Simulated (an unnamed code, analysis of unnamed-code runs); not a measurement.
## A hop of Li in Li9S3N (Pm-3m), charge −1

Wanted: path and barrier of a jump of Li in Li9S3N (Pm-3m) at charge −1. The case: V_Li hop (2.7 Å), in a cell of 52 host atoms with 1 Li taken out.

Program: the unnamed code. Level of theory: plane-wave PAW DFT, PBEsol; relaxation of all atoms of a defect supercell at fixed charge in a uniform background. Results are calculated unless marked as measured.

## (1) The starting structure

The cell holds 51 atoms: 35 Li, 12 S and 4 N. Cell: a = 9.448 Å, b = 9.448 Å, c = 9.448 Å, α = 109.5°, β = 109.5°, γ = 109.5°. It derives from Li9S3N (space group Pm-3m). Nearest the centre at fractional (0.500, 0.642, 0.500): Li4 at 1.34 Å, S45 at 2.24 Å, S43 at 2.24 Å, S39 at 2.24 Å, Li18 at 2.56 Å, Li35 at 2.56 Å, Li12 at 2.56 Å, Li34 at 3.32 Å. The cell carries charge −1.

Coordinates:

```xyz
51
Lattice="-5.4547 5.4547 5.4547 5.4547 -5.4547 5.4547 5.4547 5.4547 -5.4547" Properties=species:S:1:pos:R:3 pbc="T T T"
Li    4.2713    1.1835   -1.1835
Li    4.2713   -4.2713    4.2713
Li   -1.1835    1.1835    4.2713
Li    4.2713    1.1835    4.2713
Li    1.1835    1.1835    1.1835
Li    6.6382    1.1835    1.1835
Li    1.1835    6.6382    1.1835
Li    1.1835    1.1835    6.6382
Li    4.2713    4.2713   -1.1835
Li    4.2713   -1.1835    4.2713
Li   -1.1835    4.2713    4.2713
Li    4.2713    4.2713    4.2713
Li    1.1835   -1.1835    1.1835
Li    6.6382   -1.1835    1.1835
Li    1.1835    4.2713    1.1835
Li    1.1835   -1.1835    6.6382
Li   -1.1835    1.1835    1.1835
Li    4.2713    1.1835    1.1835
Li   -1.1835    6.6382    1.1835
Li   -1.1835    1.1835    6.6382
Li    4.2713    4.2713   -4.2713
Li    4.2713   -1.1835    1.1835
Li   -1.1835    4.2713    1.1835
Li    4.2713    4.2713    1.1835
Li    2.7274    2.7274   -2.7274
Li    2.7274   -2.7274    2.7274
Li   -2.7274    2.7274    2.7274
Li    1.1835    4.2713   -1.1835
Li    1.1835   -1.1835    4.2713
Li   -4.2713    4.2713    4.2713
Li    1.1835    4.2713    4.2713
Li    1.1835    1.1835   -1.1835
Li    6.6382    1.1835   -1.1835
Li    1.1835    6.6382   -1.1835
Li    1.1835    1.1835    4.2713
S     2.7274    2.7274    0.0000
S     2.7274   -2.7274    5.4547
S    -2.7274    2.7274    5.4547
S     2.7274    2.7274    5.4547
S     5.4547    2.7274   -2.7274
S     5.4547   -2.7274    2.7274
S     0.0000    2.7274    2.7274
S     5.4547    2.7274    2.7274
S     2.7274    5.4547   -2.7274
S     2.7274    0.0000    2.7274
S    -2.7274    5.4547    2.7274
S     2.7274    5.4547    2.7274
N     0.0000    0.0000    0.0000
N     5.4547    0.0000    0.0000
N     0.0000    5.4547    0.0000
N     0.0000    0.0000    5.4547
```

The cell's shortest repeat is 9.4 Å.

## (2) Relaxation of the start point, charge −1

The ends come first: from an unrelaxed start the top is counted from too high an energy, and the barrier comes out too low. Small random displacements break the symmetry of the ideal sites, so that the defect can distort if it gains by it. The charge of −1 is set by the electron count, and a uniform background keeps the cell neutral.

File qm1.start/input.yaml:

```yaml
crystal:
  lattice:
    - [-5.45472802, 5.45472802, 5.45472802]
    - [5.45472802, -5.45472802, 5.45472802]
    - [5.45472802, 5.45472802, -5.45472802]
  atoms:
    - { symbol: Li, position: [0.0, 0.28303726, 0.5] }
    - { symbol: Li, position: [0.0, 0.78303726, 0.0] }
    - { symbol: Li, position: [0.5, 0.28303726, 0.0] }
    - { symbol: Li, position: [0.5, 0.78303726, 0.5] }
    - { symbol: Li, position: [0.21696274, 0.21696274, 0.21696274] }
    - { symbol: Li, position: [0.21696274, 0.71696274, 0.71696274] }
    - { symbol: Li, position: [0.71696274, 0.21696274, 0.71696274] }
    - { symbol: Li, position: [0.71696274, 0.71696274, 0.21696274] }
    - { symbol: Li, position: [0.28303726, 0.28303726, 0.78303726] }
    - { symbol: Li, position: [0.28303726, 0.78303726, 0.28303726] }
    - { symbol: Li, position: [0.78303726, 0.28303726, 0.28303726] }
    - { symbol: Li, position: [0.78303726, 0.78303726, 0.78303726] }
    - { symbol: Li, position: [0.0, 0.21696274, 0.0] }
    - { symbol: Li, position: [0.0, 0.71696274, 0.5] }
    - { symbol: Li, position: [0.5, 0.21696274, 0.5] }
    - { symbol: Li, position: [0.5, 0.71696274, 0.0] }
    - { symbol: Li, position: [0.21696274, 0.0, 0.0] }
    - { symbol: Li, position: [0.21696274, 0.5, 0.5] }
    - { symbol: Li, position: [0.71696274, 0.0, 0.5] }
    - { symbol: Li, position: [0.71696274, 0.5, 0.0] }
    - { symbol: Li, position: [0.0, 0.0, 0.78303726] }
    - { symbol: Li, position: [0.0, 0.5, 0.28303726] }
    - { symbol: Li, position: [0.5, 0.0, 0.28303726] }
    - { symbol: Li, position: [0.5, 0.5, 0.78303726] }
    - { symbol: Li, position: [0.0, 0.0, 0.5] }
    - { symbol: Li, position: [0.0, 0.5, 0.0] }
    - { symbol: Li, position: [0.5, 0.0, 0.0] }
    - { symbol: Li, position: [0.28303726, 0.0, 0.5] }
    - { symbol: Li, position: [0.28303726, 0.5, 0.0] }
    - { symbol: Li, position: [0.78303726, 0.0, 0.0] }
    - { symbol: Li, position: [0.78303726, 0.5, 0.5] }
    - { symbol: Li, position: [0.0, 0.0, 0.21696274] }
    - { symbol: Li, position: [0.0, 0.5, 0.71696274] }
    - { symbol: Li, position: [0.5, 0.0, 0.71696274] }
    - { symbol: Li, position: [0.5, 0.5, 0.21696274] }
    - { symbol: S, position: [0.25, 0.25, 0.5] }
    - { symbol: S, position: [0.25, 0.75, 0.0] }
    - { symbol: S, position: [0.75, 0.25, 0.0] }
    - { symbol: S, position: [0.75, 0.75, 0.5] }
    - { symbol: S, position: [0.0, 0.25, 0.75] }
    - { symbol: S, position: [0.0, 0.75, 0.25] }
    - { symbol: S, position: [0.5, 0.25, 0.25] }
    - { symbol: S, position: [0.5, 0.75, 0.75] }
    - { symbol: S, position: [0.25, 0.0, 0.75] }
    - { symbol: S, position: [0.25, 0.5, 0.25] }
    - { symbol: S, position: [0.75, 0.0, 0.25] }
    - { symbol: S, position: [0.75, 0.5, 0.75] }
    - { symbol: "N", position: [0.0, 0.0, 0.0] }
    - { symbol: "N", position: [0.0, 0.5, 0.5] }
    - { symbol: "N", position: [0.5, 0.0, 0.5] }
    - { symbol: "N", position: [0.5, 0.5, 0.0] }
total_charge: -1
basis:
  ecutwfc: 420
  xc_grid: 2
hamiltonian:
  xc: pbesol
kpoints:
  mp_grid: { grid: [1, 1, 1], shift: [0.25, 0.25, 0.25] }
scf:
  occupations: { method: fixed }
  max_iter: 80
output:
  forces: true
relax:
  f_tol: 0.015
  max_steps: 70
  random_displacement: { amplitude: 0.03, seed: 8896 }
```

Launch:

```
dft run input.yaml --threads 4 --pin off --max-ram 7536MiB --backend cpu --events-out ev --progress --plain --runs-dir out
```

Numbers of over 12 decimals in the logs are rounded to 6 here.

Log:

```text
[... repeated set-up lines and file paths are left out, and long positions are rounded to six places ...]
The last accepted step is kept in <dir> (removed where the run ends without a failure and the disk answers)
Engine: dft, aarch64-unknown-linux-gnu
Pseudopotentials: kind: paw
Pseudopotential: Li, paw, valence charge 3, recommended cutoff 420 eV (normal), Li.paw
Pseudopotential: S, paw, valence charge 6, recommended cutoff 420 eV (normal), S.paw
Pseudopotential: N, paw, valence charge 5, recommended cutoff 420 eV (normal), N.paw
Functional definition: PBEsol
  exchange = pbesol_x
  correlation = pbesol_c
Crystal: 51 atoms, lattice volume = 649.201 Å³
Basis set: ecut = 420 eV, 12695 PW (Γ), exchange–correlation on 128×128×128 points (8 copies of the dense FFT grid, shifted against one another)
Bands: 150, of which v1, the nominal top of the filled ones, is band 99 counted from 1 (98 counted from 0)
Symmetry: 1 space group operations
k-points: 1
Non-local potential: Li, projectors of the file, l = 0: 3, l = 1: 2, l = 2: 1
Non-local potential: S, projectors of the file, l = 0: 2, l = 1: 2, l = 2: 2
Non-local potential: N, projectors of the file, l = 0: 2, l = 1: 2, l = 2: 1
PAW form: soft (Blöchl's): semilocal exchange-correlation on the pseudo side does not see the compensation charge
PAW frozen core: S, regenerated for the run's functional, and the local potential with it (the file was generated under x = pbe(κ = 0.804, μ = 0.219515), c = pbe(β = 0.066725))
PAW frozen core: N, regenerated for the run's functional, and the local potential with it (the file was generated under x = pbe(κ = 0.804, μ = 0.219515), c = pbe(β = 0.066725))
PAW one-centre angular grid: Li, 110 points (default); XC on 64 Gauss nodes
PAW one-centre angular grid: S, 110 points (default); XC on 64 Gauss nodes
PAW one-centre angular grid: N, 110 points (default); XC on 64 Gauss nodes
Initial density: superposition of atomic densities (neutral atoms scaled as one to the charged cell's electrons: chi_scale 0, normalization atom), corrected by the library's trained network
Initial wavefunctions: pseudopotential atomic-orbital guess
Functional: x = pbesol(κ = 0.804, μ = 0.123457), c = pbesol(β = 0.046)
SCF iter   1: F=—  HF=-19287.151113 eV  |F-HF|=—  |Δ(HF+E_count)|=         —  Δρ=8.94e-3  dr2=5.18e-1  ethr=1.77e-3  ⟨swp⟩=5.0  Hψ=532  notcnv=0  defer=45
preconditioner: auto → Resta (q_TF=auto, 2.238 Å⁻¹)  ε∞=3.4  [insulator: Δε(μ)=4.053 eV  Ē_g=10.694 eV  n_scr=134 (ndim 8)  ℏωp=16.5 eV  f_vac=0.002  ε∞_Penn≈3.4]
SCF iter   2: F=—  HF=-19287.022726 eV  |F-HF|=—  |Δ(HF+E_count)|=   1.28e-1  Δρ=3.69e-3  dr2=8.46e-2  ethr=2.62e-4  ⟨swp⟩=2.0  Hψ=212  notcnv=0  defer=49
SCF iter   3: F=—  HF=-19287.003611 eV  |F-HF|=—  |Δ(HF+E_count)|=   1.91e-2  Δρ=1.92e-3  dr2=2.15e-2  ethr=4.27e-5  ⟨swp⟩=2.0  Hψ=169  notcnv=0  defer=23
automatic band count: iteration 3 solves 124 bands in place of 150: the levels show a gap, and the empty bands left out lie too high to hold charge; the band table lists the bands solved (type scf.n_extra_bands for more)
SCF iter   4: F=—  HF=-19286.999268 eV  |F-HF|=—  |Δ(HF+E_count)|=   4.34e-3  Δρ=4.09e-4  dr2=1.11e-3  ethr=1.09e-5  ⟨swp⟩=2.0  Hψ=169  notcnv=0  defer=23
SCF iter   5: F=—  HF=-19286.999488 eV  |F-HF|=—  |Δ(HF+E_count)|=   2.20e-4  Δρ=1.01e-4  dr2=8.21e-5  ethr=5.60e-7  ⟨swp⟩=2.0  Hψ=151  notcnv=0  defer=15
SCF iter   6: F=—  HF=-19286.999515 eV  |F-HF|=—  |Δ(HF+E_count)|=   2.74e-5  Δρ=8.89e-5  dr2=6.15e-5  ethr=4.15e-8  ⟨swp⟩=2.0  Hψ=167  notcnv=0  defer=18
SCF iter   7: F=-19286.999509 eV  HF=-19286.999507 eV  |F-HF|=1.40e-6  |Δ(HF+E_count)|=   7.84e-6  Δρ=1.90e-5  dr2=2.65e-6  ethr=2.84e-9  ⟨swp⟩=3.0  Hψ=392  notcnv=0
SCF 1 converged in 7 iterations: F = -19286.999509 eV  dr2 = 2.65e-6
  greatest PAW one-centre occupation: 1.000 electrons in one spin orbital (limit 2), on the Li atom at site 22 (counted from 0), in its partial waves of l = 0
relax step   1: F+E_penalty+E_count = -19286.99950874 eV  Δ(F+E_penalty+E_count) = +0.000e0 eV  max|allowed force component| = 7.947e-1 eV/Å  Δτ_max = 0.0000 Å  (7 SCF iters, dr2 threshold 5.63e-6 eV, accepted)
[... the SCF cycles and remarks between the steps are left out from here to the last step ...]
relax step   2: F+E_penalty+E_count = -19287.45811081 eV  Δ(F+E_penalty+E_count) = -4.586e-1 eV  max|allowed force component| = 1.650e-1 eV/Å  Δτ_max = 0.1481 Å  (5 SCF iters, dr2 threshold 3.95e-5 eV, accepted)
relax step   3: F+E_penalty+E_count = -19287.52122653 eV  Δ(F+E_penalty+E_count) = -6.312e-2 eV  max|allowed force component| = 1.565e-2 eV/Å  Δτ_max = 0.0939 Å  (6 SCF iters, dr2 threshold 1.70e-6 eV, accepted)
SCF iter   1: F=—  HF=-19287.521910 eV  |F-HF|=—  |Δ(HF+E_count)|=         —  Δρ=2.87e-4  dr2=9.49e-4  ethr=4.43e-6  ⟨swp⟩=3.0  Hψ=204  notcnv=0  defer=21
automatic band count: iteration 1 solves 124 bands in place of 150: the levels show a gap, and the empty bands left out lie too high to hold charge; the band table lists the bands solved (type scf.n_extra_bands for more)
SCF iter   2: F=—  HF=-19287.521728 eV  |F-HF|=—  |Δ(HF+E_count)|=   1.82e-4  Δρ=1.45e-4  dr2=1.43e-4  ethr=4.79e-7  ⟨swp⟩=2.0  Hψ=184  notcnv=0  defer=19
SCF iter   3: F=—  HF=-19287.521696 eV  |F-HF|=—  |Δ(HF+E_count)|=   3.24e-5  Δρ=5.87e-5  dr2=3.65e-5  ethr=7.21e-8  ⟨swp⟩=2.0  Hψ=163  notcnv=0  defer=19
SCF iter   4: F=—  HF=-19287.521887 eV  |F-HF|=—  |Δ(HF+E_count)|=   1.91e-4  Δρ=1.41e-5  dr2=2.06e-6  ethr=1.84e-8  ⟨swp⟩=2.0  Hψ=159  notcnv=0  defer=13
SCF iter   5: F=-19287.521886 eV  HF=-19287.521886 eV  |F-HF|=4.00e-9  |Δ(HF+E_count)|=   5.51e-7  Δρ=2.85e-6  dr2=5.43e-8  ethr=5.05e-11  ⟨swp⟩=3.0  Hψ=402  notcnv=0
SCF 4 converged in 5 iterations: F = -19287.521886 eV  dr2 = 5.43e-8
relax step   4: F+E_penalty+E_count = -19287.52188618 eV  Δ(F+E_penalty+E_count) = -6.596e-4 eV  max|allowed force component| = 9.222e-4 eV/Å  Δτ_max = 0.0067 Å  (5 SCF iters, accepted)
SCF converged after 5 iterations
Free energy (F): -19287.521886 eV
Harris-Foulkes:  -19287.521886 eV  (|F-HF|=4.00e-9)
Internal energy: -19287.521886 eV  (E = F + TS)
E sigma→0 (E₀):  -19287.521886 eV
Fermi energy:    3.415883 eV
--- Per-component energies (eV) ---
  E_band       = -2913.831228
  E_kinetic    = 2614.207229
  E_local      = -6356.592595  (includes V_loc(G=0)·N_el)
  E_nonlocal   = -633.905262
  E_hartree    = 1943.440228
  E_xc         = -1797.276073
  E_vxc        = -1879.946182  (∫ρ·V_xc dr)
  E_paw        = -8185.927490  (= ΣΔE_a)
  E_vpaw       = -544.474918  (= ΣTr[D̂ρ^β])
  E_aug_tail   = 0.000902  (compensation charges beyond the density's cutoff)
  E_ewald      = -6872.324612
  E_core_change = 0.855787  (= ΣΔE_core)
  E_smearing   = -0.000000  (= −TS)
  E_closure    = 0.000000  (closes the sum)
  E_deformation_potential = -13.791030  (in the stress; not in F)
  Σ components = -19287.521886   (vs F -19287.521886, Δ=0.00e0)
--- Forces (eV/Å), atoms counted from 1 ---
  atom   1  Li    -0.00027907     0.00045831     0.00021304
  atom   2  Li    -0.00012768    -0.00034265    -0.00016044
  [... 1 atom left out ...]
  atom   4  Li     0.00013892    -0.00031699     0.00020920
  [... 5 atoms left out ...]
  atom  10  Li     0.00006235     0.00022650    -0.00004610
  [... 1 atom left out ...]
  atom  12  Li    -0.00002409    -0.00011494    -0.00001562
  [... 5 atoms left out ...]
  atom  18  Li     0.00016326    -0.00041604    -0.00016508
  atom  19  Li     0.00001542     0.00023750    -0.00018858
  [... 14 atoms left out ...]
  atom  34  Li    -0.00047741    -0.00012138    -0.00010327
  atom  35  Li    -0.00043106    -0.00036649     0.00042303
  [... 3 atoms left out ...]
  atom  39  S     -0.00004048    -0.00000673     0.00058233
  [... 3 atoms left out ...]
  atom  43  S      0.00085945    -0.00002399     0.00016541
  [... 1 atom left out ...]
  atom  45  S     -0.00012318    -0.00084869    -0.00006883
  [... 6 atoms left out ...]
  max |Σ_I F_I| component: 8.63e-6 eV/Å
--- Relaxed structure (4 steps of the walk, 4 accepted, 0 SCFs on fresh bases) ---
  F+E_penalty+E_count = -19287.52188618 eV   max|allowed force component| = 9.222e-4 eV/Å
  atoms:
    - { symbol: Li, position: [0.001591, 0.284037, 0.499897] }
    - { symbol: Li, position: [-0.000910, 0.782761, -0.001354] }
    [... 1 atom left out ...]
    - { symbol: Li, position: [0.500343, 0.770505, 0.499930] }
    [... 5 atoms left out ...]
    - { symbol: Li, position: [0.284515, 0.782752, 0.284070] }
    [... 1 atom left out ...]
    - { symbol: Li, position: [0.770995, 0.770516, 0.770580] }
    [... 5 atoms left out ...]
    - { symbol: Li, position: [0.229718, 0.499856, 0.499919] }
    - { symbol: Li, position: [0.716158, -0.001417, 0.499902] }
    [... 14 atoms left out ...]
    - { symbol: Li, position: [0.500340, -0.001394, 0.715756] }
    - { symbol: Li, position: [0.500335, 0.499863, 0.229295] }
    [... 3 atoms left out ...]
    - { symbol: S, position: [0.758224, 0.757753, 0.499916] }
    [... 3 atoms left out ...]
    - { symbol: S, position: [0.500337, 0.757749, 0.757798] }
    [... 1 atom left out ...]
    - { symbol: S, position: [0.242458, 0.499864, 0.242031] }
    [... 6 atoms left out ...]
```

Wall time 10 s (4 threads of Arm Neoverse V2, shared host); peak memory 0.81 GiB; 38 s of CPU time.

The steps of the relaxation:

```
step  energy less that of the first step (eV)  largest force component (eV/Å)
   1                                   0.0000                          0.7947
   2                                  -0.4586                          0.1650
   3                                  -0.5217                          0.0157
   4                                  -0.5224                          0.0009
```

The atoms that moved most (Å, from the sites as typed, ahead of the random displacement, the mean shift of all atoms taken out):

```
atom      dx      dy      dz  length
Li35   0.068   0.068  -0.068   0.117
Li18  -0.068   0.068   0.068   0.117
Li31   0.068  -0.068  -0.068   0.117
Li15   0.068  -0.068   0.068   0.117
 Li4  -0.068   0.068  -0.068   0.117
Li24  -0.068  -0.068   0.068   0.117
 Li5   0.068   0.068   0.067   0.117
Li12  -0.068  -0.067  -0.068   0.117
```

Neighbours of Li4 at the end:

```
atom  distance (Å)
 N50         2.167
Li19         2.423
Li34         2.423
Li10         2.423
 S43         2.479
 S39         2.479
 S45         2.479
Li18         2.952
Li35         2.952
Li12         2.953
```

Read from the output:

```
free energy                                                                                       : -19287.5219 eV
largest move from the ideal geometry of this structure, a common shift of the far atoms taken out : 0.1213 Å
```

The relaxation gained 0.522 eV and ended with a largest force component of 9.2e-4 eV/Å.

[end of part 1 of 2]

[Logs are printed without paths, hosts, clocks, repeated set-up lines and the standing remarks that a program may print on its own settings, such as how far it seeks lower states.]

[Hosts, paths, dates, database ids (printed as entryN), source tags and the programs' standing remarks are cut or masked in the printed files.]
